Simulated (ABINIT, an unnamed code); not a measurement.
# Excitons of AgBr (Fm-3m): kernels and approximations, part 2 of 3

Aim: the absorption spectrum of AgBr (Fm-3m) with electron-hole interaction, and what each part of the kernel does.

ABINIT 10.8.3 and the unnamed code; LDA and many-body steps on it, plane waves. Known limits of the many-body steps: not at the basis limit; d shell near the gap, gap tends to lie low; no spin-orbit coupling; coarse k mesh; bindings not settled in the k mesh.

So far. Step 5 (Excitons): The lowest state lies at 3.226 eV, 0.355 eV under the direct gap. Step 6 (Triplet (no exchange term)): The lowest triplet lies at 3.209 eV; without spin-orbit coupling triplets are dark, so no spectrum is read.

The database entry behind the starting cell differs from later determinations by our own check (about 0.6 % short of the room-temperature cell), so it need not match the best structure at ambient conditions.

## Step 7: Beyond Tamm-Dancoff

Level of this step: Bethe-Salpeter equation on LDA with a scissors shift, plane waves, norm-conserving pseudopotentials (ABINIT).

run.abi reads:

```
acell 3*1.0 Angstrom
rprim 
  -0.000000000000 2.870150000000 2.870150000000
  2.870150000000 0.000000000000 2.870150000000
  2.870150000000 2.870150000000 0.000000000000
ntypat 2
znucl 47 35
natom 2
typat 1 2
xred 
  0.000000000000 0.000000000000 0.000000000000
  0.500000000000 0.500000000000 0.500000000000
pp_dirpath "pseudos"
pseudos "Ag.upf, Br.upf"
ecut 39
ngkpt 4 4 4
nshiftk 1
shiftk 0 0 0
kptopt 1
chksymbreak 0
istwfk *1
occopt 1
irdwfk 1
optdriver 99
bs_calctype 1
mbpt_sciss 1.275 eV
bs_loband 6
nband 15
bs_exchange_term 1
bs_coulomb_term 11
bs_coupling 1
bs_algorithm 1
bs_freq_mesh 0 8 0.05 eV
zcut 0.15 eV
ecuteps 4
ecutwfn 19.5
inclvkb 2
irdscr 1
indata_prefix "in"
outdata_prefix "out"
tmpdata_prefix "tmp"
```

Started as:

```sh
> OMP_NUM_THREADS=1 mpirun -n 4 abinit run.abi > log
```

Numbers of over 12 decimals in the logs are rounded to 6 here.

The program printed:

```text
.Version 10.8.3 of ABINIT. v10.8.2 released Aug 2026.

 Symmetries : space group Fm -3 m (#225); Bravais cF (face-center cubic)
[... echo of the input left out ...]
== DATASET  1 ==================================================================
-   mpi_nproc: 4, omp_nthreads: 1 (-1 if OMP is not activated)

--- !DatasetInfo
iteration_state: {dtset: 1, }
dimensions: {natom: 2, nkpt: 8, mband: 15, nsppol: 1, nspinor: 1, nspden: 1, mpw: 1363, }
cutoff_energies: {ecut:  19.5, pawecutdg:  -1.0, }
electrons: {nelect:   2.60000000E+01, charge:   0.00000000E+00, occopt:   1.00000000E+00, tsmear:   1.00000000E-02, }

 Exciton: Calculation of dielectric properties by solving the Bethe-Salpeter equation
 in frequency domain and reciprocal space on a transitions basis set.
 Based on a program developed by L. Reining, V. Olevano, F. Sottile,
 S. Albrecht, and G. Onida. Incorporated in ABINIT by M. Giantomassi.

.Using double precision arithmetic ; gwpc =  8

[... cell and pseudopotentials left out ...]
--------------------------------------------------------------------------------

 ==== K-mesh for the wavefunctions ====
 Number of points in the irreducible wedge :     8
[... list of points left out ...]
 Together with 48 symmetry operations and time-reversal symmetry
 yields    64 points in the full Brillouin Zone.

 ==== Q-mesh for the screening function ====
 Number of points in the irreducible wedge :     8
[... list of points left out ...]
 Together with 48 symmetry operations and time-reversal symmetry
 yields    64 points in the full Brillouin Zone.

 vcoul_init : cutoff-mode = AUXILIARY_FUNCTION
 q-points for optical limit:   1
     1)      0.000010    0.000020    0.000030
 setmesh: FFT mesh size selected  =    24x   24x   24
[...]
q = (  0.996765  0.000000  0.000000) [r.l.u.]
 q = (  0.000000  0.996765  0.000000) [r.l.u.]
 q = (  0.000000  0.000000  0.996765) [r.l.u.]
 q = (  0.000000  0.863224  0.863224) [r.l.u.]
 q = (  0.863224  0.000000  0.863224) [r.l.u.]
 q = (  0.863224  0.863224  0.000000) [r.l.u.]
 Number of electrons calculated from density =   25.9778; Expected =   26.0000
 average of density, n =  0.081407
 r_s =    1.4314
 omega_plasma =   27.5224 [eV]

. Writing resonant excitonic Hamiltonian on file out_BSR; file size=   0.01 [Gb].
. Writing coupling excitonic Hamiltonian on file out_BSC; file size=   0.01 [Gb].
. Direct diagonalization of the full excitonic Hamiltonian, Matrix size= 2048
. Using LAPACK sequential version to solve FHv = ev with H positive definite.
 First excitonic eigenvalue:    3.23 [eV].
 Last  excitonic eigenvalue:   13.68 [eV].

 GW  direct gap       3.58  0.00 [eV]
 EXC direct gap       3.23  0.00 [eV]
 EXC binding energy   0.36  0.00 [eV]

 Excitonic eigenvalues up to the GW energy gap [eV]
*** (  3.23  0.00)
*** (  3.23  0.00)
*** (  3.23  0.00)

 Macroscopic dielectric function:
 omega [eV] <KS_RPA_nlf>  <GW_RPA_nlf>  <BSE>
   0.0000   6.7363   0.0000   5.3306   0.0000   5.8098  -0.0000
   0.0500   6.7374   0.0067   5.3310   0.0025   5.8104   0.0036
   0.1000   6.7407   0.0134   5.3322   0.0049   5.8122   0.0072
[...]
0.4000   6.8079   0.0553   5.3569   0.0200   5.8485   0.0295
   0.4500   6.8274   0.0629   5.3640   0.0226   5.8589   0.0334

 Writing KS-RPA macroscopic dielectric function without local fields to file: out_RPA_NLF_MDF
 Writing GW-RPA macroscopic dielectric function without local fields to file: out_GW_NLF_MDF
 Writing EXC Macroscopic dielectric function to file: out_EXC_MDF

== END DATASET(S) ==============================================================
================================================================================

 -outvars: echo values of variables after computation  --------
           etotal      0.0000000000E+00
            nband          15
             nkpt           8
          spgroup         225
 [... the other variables as echoed above ...]

 Calculation completed.
```

This step gave:

```yaml
direct_gap_of_the_transition_levels: 3.580 eV
transitions_in_the_window: 1024
lowest_state: 3.23 eV
binding_of_the_lowest_state_below_the_direct_gap: 0.3505 eV
coulomb_term_of_one_mesh_cell: 0.3651 eV
```

The binding is 0.96 times the screened Coulomb term of one mesh cell (0.37 eV), so it is not shown settled.

The lowest state lies at 3.230 eV, 0.350 eV under the direct gap.

The ε₂ has structure finer than the step of the table below, so its rows give means over 0.25 eV, whole bins alone (the curve runs from 0 to 7.95 eV). Peaks (eV: height): BSE 3.250: 10.4, 4.250: 21.4, 5.200: 18.0; no electron-hole interaction 3.600: 7.76, 4.700: 18.2, 5.550: 19.7, 6.300: 10.3; Kohn-Sham, no shift 2.300: 7.83, 3.450: 18.3, 4.300: 19.9, 5.050: 10.3.

Mean over the three Cartesian directions of q; broadening 0.15 eV; transition window only. Limits: finite bands, cutoff and mesh; d shell near the gap, gap tends to lie low; no spin-orbit coupling; coarse k mesh; exciton not shown settled in the k mesh. The ε₂ by photon energy; means over each step:

| photon energy (eV) | BSE | no electron-hole interaction | Kohn-Sham, no shift |
| --- | --- | --- | --- |
| 0.25 | 0.0183 | 0.0124 | 0.0340 |
| 0.50 | 0.0374 | 0.0253 | 0.0710 |
| 0.75 | 0.0586 | 0.0391 | 0.115 |
| 1.00 | 0.0829 | 0.0545 | 0.173 |
| 1.25 | 0.113 | 0.0724 | 0.260 |
| 1.50 | 0.151 | 0.0938 | 0.409 |
| 1.75 | 0.202 | 0.121 | 0.741 |
| 2.00 | 0.279 | 0.156 | 1.91 |
| 2.25 | 0.404 | 0.207 | 6.13 |
| 2.50 | 0.646 | 0.284 | 3.79 |
| 2.75 | 1.27 | 0.420 | 1.92 |
| 3.00 | 3.97 | 0.718 | 2.76 |
| 3.25 | 8.79 | 1.72 | 8.65 |
| 3.50 | 3.67 | 5.78 | 14.9 |
| 3.75 | 2.87 | 4.27 | 6.06 |
| 4.00 | 6.80 | 1.97 | 6.90 |
| 4.25 | 17.9 | 2.58 | 16.9 |
| 4.50 | 8.68 | 7.57 | 13.1 |
| 4.75 | 4.81 | 15.4 | 7.80 |
| 5.00 | 10.3 | 6.57 | 9.66 |
| 5.25 | 15.8 | 6.35 | 5.28 |
| 5.50 | 8.88 | 16.2 | 2.84 |
| 5.75 | 6.47 | 14.0 | 2.66 |
| 6.00 | 6.17 | 7.87 | 2.22 |
| 6.25 | 2.96 | 9.64 | 1.85 |
| 6.50 | 2.38 | 5.85 | 1.54 |
| 6.75 | 2.23 | 2.90 | 1.90 |
| 7.00 | 1.95 | 2.71 | 3.11 |
| 7.25 | 1.49 | 2.26 | 3.02 |
| 7.50 | 1.14 | 1.89 | 2.80 |
| 7.75 | 1.88 | 1.57 | 2.58 |

## Step 8: Dielectric constant by perturbation theory

This step: unnamed code; DFT, LDA, linear response to an electric field, plane waves, PAW.

The response to a uniform field gives ε∞, a yardstick for the screening that GW builds on its mesh.

input.yaml reads:

```yaml
crystal:
  lattice:
    - [0.0, 2.87015, 2.87015]
    - [2.87015, 0.0, 2.87015]
    - [2.87015, 2.87015, 0.0]
  atoms:
    - { symbol: Ag, position: [0.0, 0.0, 0.0] }
    - { symbol: Br, position: [0.5, 0.5, 0.5] }
kpoints:
  mp_grid: { grid: [6, 6, 6] }
hamiltonian:
  xc: lda
scf:
  occupations: { method: fixed }
dielectric: {}
```

Started as:

```sh
> dft run input.yaml --threads 4 --pin off --max-ram 7372MiB --backend cpu --events-out ev --progress --plain --runs-dir out
```

The program printed:

```text
Engine: dft, x86_64-unknown-linux-gnu
Pseudopotentials: kind: paw
Pseudopotential: Ag, paw, valence charge 19, recommended cutoff 420 eV (normal), Ag.paw
Pseudopotential: Br, paw, valence charge 7, recommended cutoff 420 eV (normal), Br.paw
Functional definition: SPW92
  exchange = slater_x
  correlation = pw_c
Crystal: 2 atoms, lattice volume = 47.287 Å³
[...]
site 0:
         1.54723   -0.00000   -0.00000
         0.00000    1.54723    0.00000
        -0.00000    0.00000    1.54723
    site 1:
        -1.54723    0.00000    0.00000
        -0.00000   -1.54723   -0.00000
         0.00000   -0.00000   -1.54723
  Z* charge neutrality: 7.737e-5 e pre-enforcement
  solved inside a basis spanned on kpoints, on 6×6×6 k-points, its susceptibility summed on 10×10×10: ε∞ is read to err by 1.8e-2, Z* by 1.9e-2 e (field_mesh: kpoints solves on kpoints); Z* is corrected for what the basis lacks
[key lines of the parts left out:]
SCF converged after 7 iterations
Free energy (F): -10152.415768 eV
Fermi energy:    7.880280 eV
```

Wall time 6 s (4 threads); peak memory 0.47 GiB; 18 s of CPU time.

The field response gives a mean ε∞ of 6.58, which the model screening below takes as its input.

## Step 9: Model screening

This step: ABINIT 10.8.3; Bethe-Salpeter equation on LDA with a scissors shift, plane waves, norm-conserving pseudopotentials.

Edit run.abi of step 7 so:

```diff
@@ -29,6 +29,6 @@
 bs_exchange_term 1
-bs_coulomb_term 11
-bs_coupling 1
-bs_algorithm 1
-bs_freq_mesh 0 8 0.05 eV
+bs_coulomb_term 21
+bs_coupling 0
+bs_algorithm 2
+bs_freq_mesh 0 10 0.1 eV
 zcut 0.15 eV
@@ -37,3 +37,6 @@
 inclvkb 2
-irdscr 1
+mdf_epsinf 6.58
+irdden 1
+bs_haydock_niter 300
+bs_haydock_tol -0.02 0
 indata_prefix "in"
```

Started as:

```sh
> OMP_NUM_THREADS=1 mpirun -n 4 abinit run.abi > log
```

The program printed:

```text
.Version 10.8.3 of ABINIT. v10.8.2 released Aug 2026.

 Symmetries : space group Fm -3 m (#225); Bravais cF (face-center cubic)
[... echo of the input left out ...]
== DATASET  1 ==================================================================
-   mpi_nproc: 4, omp_nthreads: 1 (-1 if OMP is not activated)

--- !DatasetInfo
iteration_state: {dtset: 1, }
dimensions: {natom: 2, nkpt: 8, mband: 15, nsppol: 1, nspinor: 1, nspden: 1, mpw: 1363, }
cutoff_energies: {ecut:  19.5, pawecutdg:  -1.0, }
[...]
0.1000   6.7407   0.0134   5.3322   0.0049   5.8895   0.0074
   0.2000   6.7539   0.0269   5.3371   0.0099   5.8969   0.0149
[...]
0.8000   7.0397   0.1247   5.4385   0.0420   6.0505   0.0644
   0.9000   7.1287   0.1469   5.4684   0.0480   6.0963   0.0742

== END DATASET(S) ==============================================================
================================================================================

 -outvars: echo values of variables after computation  --------
           etotal      0.0000000000E+00
            nband          15
             nkpt           8
          spgroup         225
 [... the other variables as echoed above ...]

 Calculation completed.
```

Numbers from this step:

- direct gap of the transition levels: 3.580 eV
- transitions in the window: 1024
- Coulomb term of one mesh cell: 0.4296 eV

## Step 10: Empty states on the mesh, 6×6×6 mesh, 27 bands

This step: DFT, LDA, plane waves, norm-conserving pseudopotentials.

run.abi reads:

```
acell 3*1.0 Angstrom
rprim 
  -0.000000000000 2.870150000000 2.870150000000
  2.870150000000 0.000000000000 2.870150000000
  2.870150000000 2.870150000000 0.000000000000
ntypat 2
znucl 47 35
natom 2
typat 1 2
xred 
  0.000000000000 0.000000000000 0.000000000000
  0.500000000000 0.500000000000 0.500000000000
pp_dirpath "pseudos"
pseudos "Ag.upf, Br.upf"
ecut 39
ngkpt 6 6 6
nshiftk 1
shiftk 0.11 0.21 0.31
kptopt 3
chksymbreak 0
iscf -2
irdden 1
istwfk *1
nband 27
nbdbuf 4
tolwfr 1e-09
nstep 60
prtvol 0
indata_prefix "in"
outdata_prefix "out"
tmpdata_prefix "tmp"
```

The program printed:

```text
.Version 10.8.3 of ABINIT. v10.8.2 released Aug 2026.

 Symmetries : space group Fm -3 m (#225); Bravais cF (face-center cubic)
[... echo of the input left out ...]
== DATASET  1 ==================================================================
-   mpi_nproc: 4, omp_nthreads: 1 (-1 if OMP is not activated)

--- !DatasetInfo
iteration_state: {dtset: 1, }
dimensions: {natom: 2, nkpt: 216, mband: 27, nsppol: 1, nspinor: 1, nspden: 1, mpw: 3727, }
cutoff_energies: {ecut:  39.0, pawecutdg:  -1.0, }
[...]
0.06711    0.06728    0.09930    0.10142    0.10444    0.19118    0.52375    0.53055
   0.53360    0.57708    0.58227    0.59550    0.60213    0.65373    0.66747    0.80990
   1.07070    1.07615    1.07832
 prteigrs : prtvol=0 or 1, do not print more k-points.

== END DATASET(S) ==============================================================
================================================================================

 -outvars: echo values of variables after computation  --------
            nband          27
             nkpt         216
          spgroup         225
 [... the other variables as echoed above ...]

 Calculation completed.
```

This step gave:

| Quantity | Value |
| --- | --- |
| gap | 0.5372 eV |
| k of the valence top | -0.4817, -0.465, -0.4483 |
| k of the conduction bottom | 0.0183, 0.035, 0.0517 |
| least direct gap | 2.360 eV |
| k points computed | 216 |
| lowest point of the top converged band, above the valence top | 13.50 eV |

On this mesh the gap is 0.537 eV.

## Step 11: Denser, shifted k mesh (6×6×6)

This step: Bethe-Salpeter equation on LDA with a scissors shift, plane waves, norm-conserving pseudopotentials.

Edit run.abi of step 10 so:

```diff
@@ -20,10 +20,23 @@
 chksymbreak 0
-iscf -2
+istwfk *1
+occopt 1
+irdwfk 1
+optdriver 99
+bs_calctype 1
+mbpt_sciss 1.275 eV
+bs_loband 6
+nband 15
+bs_exchange_term 1
+bs_coulomb_term 21
+bs_coupling 0
+bs_algorithm 2
+bs_freq_mesh 0 10 0.1 eV
+zcut 0.15 eV
+ecuteps 3
+ecutwfn 19.5
+inclvkb 2
+mdf_epsinf 6.58
 irdden 1
-istwfk *1
-nband 27
-nbdbuf 4
-tolwfr 1e-09
-nstep 60
-prtvol 0
+bs_haydock_niter 300
+bs_haydock_tol -0.02 0
 indata_prefix "in"
```

The program printed:

```text
.Version 10.8.3 of ABINIT. v10.8.2 released Aug 2026.

 Symmetries : space group Fm -3 m (#225); Bravais cF (face-center cubic)
[... echo of the input left out ...]
== DATASET  1 ==================================================================
-   mpi_nproc: 4, omp_nthreads: 1 (-1 if OMP is not activated)

--- !DatasetInfo
iteration_state: {dtset: 1, }
dimensions: {natom: 2, nkpt: 216, mband: 15, nsppol: 1, nspinor: 1, nspden: 1, mpw: 1327, }
cutoff_energies: {ecut:  19.5, pawecutdg:  -1.0, }
[...]
0.1000   5.6138   0.0080   4.5875   0.0034   5.0529   0.0050
   0.2000   5.6218   0.0161   4.5909   0.0067   5.0578   0.0099
[...]
0.8000   5.7896   0.0712   4.6596   0.0283   5.1597   0.0422
   0.9000   5.8404   0.0826   4.6797   0.0322   5.1897   0.0484

== END DATASET(S) ==============================================================
================================================================================

 -outvars: echo values of variables after computation  --------
           etotal      0.0000000000E+00
            nband          15
             nkpt         216
          spgroup         225
 [... the other variables as echoed above ...]

 Calculation completed.
```

This step gave:

| Quantity | Value |
| --- | --- |
| direct gap of the transition levels | 3.635 eV |
| transitions in the window | 3456 |
| Coulomb term of one mesh cell | 0.2864 eV |

## Step 12: Empty states on the mesh, 8×8×8 mesh, 27 bands

This step: DFT, LDA, plane waves, norm-conserving pseudopotentials.

run.abi reads:

```
acell 3*1.0 Angstrom
rprim 
  -0.000000000000 2.870150000000 2.870150000000
  2.870150000000 0.000000000000 2.870150000000
  2.870150000000 2.870150000000 0.000000000000
ntypat 2
znucl 47 35
natom 2
typat 1 2
xred 
  0.000000000000 0.000000000000 0.000000000000
  0.500000000000 0.500000000000 0.500000000000
pp_dirpath "pseudos"
pseudos "Ag.upf, Br.upf"
ecut 39
ngkpt 8 8 8
nshiftk 1
shiftk 0.11 0.21 0.31
kptopt 3
chksymbreak 0
iscf -2
irdden 1
istwfk *1
nband 27
nbdbuf 4
tolwfr 1e-09
nstep 60
prtvol 0
indata_prefix "in"
outdata_prefix "out"
tmpdata_prefix "tmp"
```

The program printed:

```text
.Version 10.8.3 of ABINIT. v10.8.2 released Aug 2026.

 Symmetries : space group Fm -3 m (#225); Bravais cF (face-center cubic)
[... echo of the input left out ...]
== DATASET  1 ==================================================================
-   mpi_nproc: 4, omp_nthreads: 1 (-1 if OMP is not activated)

--- !DatasetInfo
iteration_state: {dtset: 1, }
dimensions: {natom: 2, nkpt: 512, mband: 27, nsppol: 1, nspinor: 1, nspden: 1, mpw: 3733, }
cutoff_energies: {ecut:  39.0, pawecutdg:  -1.0, }
[...]
0.06708    0.06718    0.09999    0.10124    0.10302    0.18886    0.52772    0.53213
   0.53383    0.57908    0.58398    0.59546    0.59914    0.65190    0.66072    0.80755
   1.07638    1.07945    1.08076
 prteigrs : prtvol=0 or 1, do not print more k-points.

== END DATASET(S) ==============================================================
================================================================================

 -outvars: echo values of variables after computation  --------
            nband          27
             nkpt         512
          spgroup         225
 [... the other variables as echoed above ...]

 Calculation completed.
```

Numbers from this step:

| Item | Value |
| --- | --- |
| gap | 0.4678 eV |
| k of the valence top | -0.4862, -0.4737, -0.4612 |
| k of the conduction bottom | 0.0138, 0.0263, 0.0388 |
| least direct gap | 2.336 eV |
| k points computed | 512 |
| lowest point of the top converged band, above the valence top | 13.31 eV |

On this mesh the gap is 0.468 eV.

## Step 13: Denser, shifted k mesh (8×8×8)

This step: Bethe-Salpeter equation on LDA with a scissors shift, plane waves, norm-conserving pseudopotentials.

Edit run.abi of step 12 so:

```diff
@@ -20,10 +20,23 @@
 chksymbreak 0
-iscf -2
+istwfk *1
+occopt 1
+irdwfk 1
+optdriver 99
+bs_calctype 1
+mbpt_sciss 1.275 eV
+bs_loband 8
+nband 15
+bs_exchange_term 1
+bs_coulomb_term 21
+bs_coupling 0
+bs_algorithm 2
+bs_freq_mesh 0 10 0.1 eV
+zcut 0.15 eV
+ecuteps 3
+ecutwfn 19.5
+inclvkb 2
+mdf_epsinf 6.58
 irdden 1
-istwfk *1
-nband 27
-nbdbuf 4
-tolwfr 1e-09
-nstep 60
-prtvol 0
+bs_haydock_niter 300
+bs_haydock_tol -0.02 0
 indata_prefix "in"
```

The program printed:

```text
.Version 10.8.3 of ABINIT. v10.8.2 released Aug 2026.

 Symmetries : space group Fm -3 m (#225); Bravais cF (face-center cubic)
[... echo of the input left out ...]
== DATASET  1 ==================================================================
-   mpi_nproc: 4, omp_nthreads: 1 (-1 if OMP is not activated)

--- !DatasetInfo
iteration_state: {dtset: 1, }
dimensions: {natom: 2, nkpt: 512, mband: 15, nsppol: 1, nspinor: 1, nspden: 1, mpw: 1336, }
cutoff_energies: {ecut:  19.5, pawecutdg:  -1.0, }
[...]
0.1000   5.2643   0.0075   4.3038   0.0032   4.7288   0.0046
   0.2000   5.2718   0.0151   4.3069   0.0063   4.7334   0.0092
[...]
0.8000   5.4287   0.0665   4.3716   0.0266   4.8279   0.0391
   0.9000   5.4760   0.0770   4.3904   0.0303   4.8557   0.0448

== END DATASET(S) ==============================================================
================================================================================

 -outvars: echo values of variables after computation  --------
           etotal      0.0000000000E+00
            nband          15
             nkpt         512
          spgroup         225
 [... the other variables as echoed above ...]

 Calculation completed.
```

Numbers from this step:

```yaml
direct_gap_of_the_transition_levels: 3.611 eV
transitions_in_the_window: 6144
coulomb_term_of_one_mesh_cell: 0.2148 eV
```

(Part 2 of 3 ends here.)

[Paths, hosts, dates, memory and timing lines, banners, echoed tables and standing remarks are left out of the program output.]

[Logs are printed without paths, hosts, clocks, repeated set-up lines and the standing remarks that a program may print on its own settings, such as how far it seeks lower states.]

[Runs of the session that timed out or met a known fault of the program may be left out.]

[Hosts, paths, dates, database ids (printed as entryN), source tags and the programs' standing remarks are cut or masked in the printed files.]

[G0W0 gaps are taken among the corrected bands and points alone; a level outside them can change the order at an edge.]

[Where the unnamed code stands beside ABINIT at settings called matched, ABINIT's density can come from a denser mesh and the files from another edition; pairs whose starting gaps differed by over 0.03 eV were left out, so agreement reads better than it is.]
